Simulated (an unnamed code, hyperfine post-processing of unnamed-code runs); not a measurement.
# Cs2NaCrF6: isotropic lines and sites in a paramagnetic 23Na spectrum

Calculated values: DFT, PBEsol+U, plane-wave PAW, default files (PAW set soft_2), collinear spin, scalar-relativistic (unnamed code), contact and point-dipole shifts scaled to 298 K with Θ = 0 K (a pure Curie law); spin-only moments, above the ordering temperature.

```xyz
20
Lattice="3.1215 1.8022 10.0000 -3.1215 1.8022 10.0000 0.0000 -3.6044 10.0000" Properties=species:S:1:pos:R:3 pbc="T T T"
Cs    0.0000    0.0000   26.1578
Cs    0.0000    0.0000    3.8422
Cs    0.0000    0.0000   21.5382
Cs    0.0000    0.0000    8.4618
Cr    0.0000    0.0000    0.0000
Cr    0.0000    0.0000   15.0000
Na    0.0000    0.0000   17.9142
Na    0.0000    0.0000   12.0858
F     0.0000   -2.0168   11.0913
F     1.7466    1.0084   11.0913
F    -1.7466    1.0084   11.0913
F    -1.7466   -1.0084   18.9087
F     0.0000    2.0168   18.9087
F     1.7466   -1.0084   18.9087
F     0.0000   -1.5396   16.1495
F     1.3333    0.7698   16.1495
F    -1.3333    0.7698   16.1495
F    -1.3333   -0.7698   13.8505
F     0.0000    1.5396   13.8505
F     1.3333   -0.7698   13.8505
```

23Na MAS at 11.7 T (131.8 MHz), 62.5 kHz, 298 K; contact and dipolar shift alone, no orbital or quadrupolar part; lines under 1.5 % of the strongest are left out. NMR lines, with heights relative to the strongest:

```
position (ppm)  intensity
       -1024.5         20
        -550.5        100
         -76.4         13
         397.6        4.5
```

**Question.** Which lines are isotropic ones rather than spinning sidebands, and which Na atoms give them?

Sidebands are spaced by 474 ppm (the spinning rate over the resonance of 131.8 MHz). An isotropic line need not be the tallest: it is the area-weighted centre of its own family of sidebands, and the one that stays put when the rate is changed. Isotropic shifts: -550 ppm for atom 7 and the 1 atom equivalent to it (4 Cr through links of 86° (3) and 172° (3)), reduced anisotropy 699 ppm.

Run time: 35 s on 4 threads of Arm Neoverse V1, shared host (unnamed code, SCF and fields at the nuclei, PBEsol+U, spin-polarised, Cs2NaCrF6, 20 atoms, k-mesh 4×4×4, cutoff 420 eV).

[Logs are printed without paths, hosts, clocks, repeated set-up lines and the standing remarks that a program may print on its own settings, such as how far it seeks lower states.]

[Hosts, paths, dates, database ids (printed as entryN), source tags and the programs' standing remarks are cut or masked in the printed files.]
